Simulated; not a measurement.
# Sc_Sr (+1) in a 54-atom cell of SrO (Fm-3m), part 2 of 2

Aim: the structure, spin and electronic states of Sc_Sr in SrO (Fm-3m) with charge +1. The model is a cell of 54 host atoms with 1 Sr taken out and 1 Sc put in.

Plane-wave PAW DFT, r2SCAN; relaxation and single points of a defect supercell at fixed charge in a uniform background.

So far: Starting point; Geometry, r2SCAN.

## (3) Levels and charges at this geometry

Level of this step: plane-wave PAW DFT, r2SCAN; single point of a charged defect supercell on the structure relaxed with r2SCAN; PAW set soft_1.

Defect states can disperse in a cell of this size, so the energy is taken again at a 2×2×2 shifted mesh, on the relaxed structure. This run also reports how far each state near the gap is spread.

The sampling is now a 2×2×2 shifted mesh.

Contents of qp1.point/input.yaml:

```yaml
crystal:
  checkpoint: "../qp1.relax.run"
  host: checkpoint
total_charge: 1
basis:
  ecutwfc: 500
  xc_grid: 2
hamiltonian:
  xc: r2scan
  pseudopotentials: { kind: paw, paw: { folder: soft_1 } }
kpoints:
  mp_grid: { grid: [2, 2, 2], shift: [0.5, 0.5, 0.5] }
scf:
  occupations: { method: fermi_dirac, width: 0.01 }
  max_iter: 100
output:
  forces: true
  eigenvalues: true
  charged_corrections:
    epsilon: 3.86
    static_epsilon: 21.43
    defect_position: [0.5, 0.5, 0.5]
  eigenstates: { localisation: true }
  populations: true
checkpoint:
  read: "../qp1.relax.run"
  write: "../qp1.point.run"
  compress: false
  write_wavefunctions: false
  write_every: 100000
```

Run with:

```bash
> dft run input.yaml --threads 4 --pin off --max-ram 15073MiB --backend cpu --events-out ev --progress --plain --runs-dir out
```

Numbers of over 12 decimals in the logs are rounded to 6 here.

Output:

```text
[...]
crystal.checkpoint: the structure is that of <dir>, a `relax` run, at its step 6: its result, under r2scan at a charge of 1 e; 54 atoms read, 0 with a starting moment; crystal.structure_sha256 for this input is
[...]
Crystal: 54 atoms, lattice volume = 927.516 Å³
Basis set: ecut = 500 eV, 23505 PW (Γ), exchange–correlation on 160×160×160 points (8 copies of the dense FFT grid, shifted against one another)
Bands: 270, of which v1, the nominal top of the filled ones, is band 216 counted from 1 (215 counted from 0)
Symmetry: 1 space group operations
[...]
k-points: 4 of 8 (time reversal used)
[...]
SCF iter   1: F=—  HF=-110027.188249 eV  |F-HF|=—  |Δ(HF+E_count)|=         —  Δρ=5.51e-4  dr2=2.98e-3  dr2_τ=1.56e-4  ethr=3.75e-7  ⟨swp⟩=15.5  Hψ=10493  notcnv=0  defer=2
eigensolver tolerance schedule calibrated: the retry pair's looser diagonalisation under-reported the residual by θ = 0.46 (0.12/decade); [...]
[...]
SCF iter   2: F=—  HF=-110027.187593 eV  |F-HF|=—  |Δ(HF+E_count)|=   6.56e-4  Δρ=2.72e-4  dr2=3.27e-4  dr2_τ=1.19e-4  ethr=3.75e-7  ⟨swp⟩=2.0  Hψ=1979  notcnv=0  defer=5
[...]
SCF iter   6: F=-110027.189284 eV  HF=-110027.189284 eV  |F-HF|=5.94e-9  |Δ(HF+E_count)|=   6.38e-8  Δρ=2.97e-6  dr2=5.61e-8  dr2_τ=8.11e-9  ethr=1.71e-11  ⟨swp⟩=12.2  Hψ=6790  notcnv=0
SCF 1 converged in 6 iterations: F = -110027.189284 eV  dr2 = 5.61e-8
[...]
SCF converged after 6 iterations
Free energy (F): -110027.189284 eV
[...]
Internal energy: -110027.189284 eV  (E = F + TS)
E sigma→0 (E₀):  -110027.189284 eV
Fermi energy:    9.413357 eV
[...]
--- Forces (eV/Å), atoms counted from 1 ---
  atom   1  Sr    -0.00129757    -0.00016663    -0.00298729
  atom   2  O     -0.00192169     0.00488586    -0.00260424
  [... 12 atoms left out ...]
  atom  15  Sr    -0.00276028    -0.00269088     0.00177096
  [... 11 atoms left out ...]
  atom  27  Sc    -0.00069858     0.00218932    -0.00003998
  [... 2 atoms left out ...]
  atom  30  O     -0.00458344     0.00070284    -0.00987129
  atom  31  Sr     0.00348123    -0.00056042     0.00282608
  [... 1 atom left out ...]
  atom  33  Sr    -0.00070975    -0.00336188     0.00016458
  atom  34  O     -0.00385619    -0.00869407    -0.00258447
  [... 1 atom left out ...]
  atom  36  O      0.00647457     0.00365382     0.00042910
  [... 9 atoms left out ...]
  atom  46  O     -0.00726612    -0.00344596     0.00124767
  [... 1 atom left out ...]
  atom  48  O     -0.00146443     0.00349804     0.00427402
  [... 3 atoms left out ...]
  atom  52  O      0.00473767     0.00347694     0.00733943
  [... 2 atoms left out ...]
  max |Σ_I F_I| component: 5.72e-3 eV/Å
--- Charged-cell corrections in eV (Makov–Payne, q = +1.000 e, ε = 3.860 of the electrons, 21.430 with the ions) ---
[...]
E_corr1          = +0.552417  (monopole, q²α_M/2εL)
  F Makov-Payne    = n/a  (the rows are of the electrons' constant alone; dft place-levels tells what screens the charge)
[...]
--- Band table (eV) ---
[...]
[... further k-points left out ...]
--- Löwdin populations: 54 sites ---
  site symbol       q [e]
     0     Sr      8.3326
     1      O      7.3637
  [... 12 atoms left out ...]
    14     Sr      8.3248
  [... 11 atoms left out ...]
    26     Sc      9.8459
  [... 2 atoms left out ...]
    29      O      7.2272
    30     Sr      8.3248
  [... 1 atom left out ...]
    32     Sr      8.3249
    33      O      7.2258
  [... 1 atom left out ...]
    35      O      7.2276
  [... 9 atoms left out ...]
    45      O      7.2274
  [... 1 atom left out ...]
    47      O      7.2302
  [... 3 atoms left out ...]
    51      O      7.2277
  [... 2 atoms left out ...]
  spilling = 0.017267 (of n_electrons = 432.000000)
```

Run time: 49 s. Hardware: 4 threads of Intel Xeon 6975P-C (Granite Rapids), shared host; peak memory 5.8 GiB; 3.1 min of CPU time.

In the SCF lines HF is the Harris–Foulkes energy and dr2 the Hartree energy of the density residual, in eV; the loop may stop once dr2 is under the threshold and the program's other checks hold. Hψ counts applications of the Hamiltonian.

Under r2SCAN at a 2×2×2 shifted mesh the largest force component on this structure is 0.01 eV/Å.

From eigenstates.tsv, first k-point; energies on the run's zero. The participation number counts the atoms that a state is spread over, of 54; bands count from 0.

```csv
spin,band,energy (eV),occupation,participation,largest share on,share
both,210,7.299,2.00,21.9,O54,0.07
both,211,7.308,2.00,18.9,O28,0.10
both,212,7.308,2.00,18.8,O28,0.10
both,213,7.317,2.00,20.5,O50,0.07
both,214,7.404,2.00,23.2,O54,0.06
both,215,7.404,2.00,23.1,O54,0.06
both,216,11.636,0.00,41.1,Sc27,0.07
both,217,11.636,0.00,41.1,Sc27,0.07
both,218,11.696,0.00,38.1,Sc27,0.09
both,219,12.142,0.00,49.3,Sc27,0.04
both,220,12.158,0.00,50.5,Sr33,0.03
```

Under r2SCAN at the first k-point of a 2×2×2 shifted mesh, the highest filled state is spread over 23 of 54 atoms, and the lowest empty one, 4.23 eV above it, is spread over 41 of 54 atoms.

Löwdin populations of the atoms near the centre, and their excess over far atoms of the same element, which can also hold differences between inequivalent host sites (the log counts sites from 0):

```csv
atom,distance from the centre (Å),electrons,excess
Sc27,0.01,9.846,-
O34,2.25,7.226,-0.144
O36,2.25,7.228,-0.142
O52,2.26,7.228,-0.142
O30,2.27,7.227,-0.143
O46,2.27,7.227,-0.142
O48,2.28,7.230,-0.140
Sr15,3.60,8.325,-0.006
```

From the caveats of place-levels on the r2SCAN run of this state at a 2×2×2 shifted mesh, each cut to its opening words:

- charge +1: how wide its charge is, is not read beside other atoms or cores, and a band state would take no correction
- charge +1: its alignment with the host at atomic sites is doubtful: the cell is too small to show whether the defect's potential has decayed: take a larger one

## (4) Summary of results

| Quantity | Value |
| --- | --- |
| charge | +1 |
| total moment | none, the run has no spin polarisation |
| energy gained in the first finished relaxation of this state as set up | 2.59 eV, from the randomly displaced start |
| largest displacement from the ideal sites | 0.32 Å |
| neighbours of Sc27 | O 2.26, O 2.26, O 2.26, O 2.26, O 2.26, O 2.27 Å |
| move of Sc27 off its site | 0.00 Å |
| highest filled state at the first k-point | spread over 23 of 54 atoms |
| lowest empty state at the first k-point | 4.23 eV above it, spread over 41 of 54 atoms |

What this shows: At charge +1 the cell relaxes by 2.59 eV from its start (a figure that depends in part on that start) in its first finished relaxation; after the last one (r2SCAN) atoms stand up to 0.32 Å from the ideal sites; at the first k-point the highest filled state is spread over 23 of 54 atoms and the lowest empty one lies 4.23 eV above it. place-levels (r2SCAN) holds charge +1 at 0 μB, and puts (+1/0) at 3.84 eV (with band filling) above the valence top, with a gap of 3.80 eV. The energy fell by 2.587 eV from the randomly displaced start; against the sites as typed, O34 ends farthest off, by 0.32 Å, once the mean shift is taken out. Against a neutral run at the same places, place-levels reads the difference in charge as wide (4.32 Å where it is widest against the cell, wide from 1.55 Å); the carrier so read can be that of either run. Keep in mind: r2SCAN makes the gap too small and tends to spread out bound carriers.

[Logs are printed without paths, hosts, clocks, repeated set-up lines and the standing remarks that a program may print on its own settings, such as how far it seeks lower states.]

[Hosts, paths, dates, database ids (printed as entryN), source tags and the programs' standing remarks are cut or masked in the printed files.]

[A defect's name tells the site on which it was built; relaxed atoms can leave that site.]

[For some hosts the program warned that the k-mesh of the response run may be too coarse for force constants and the static dielectric constant; such warnings are not shown here.]
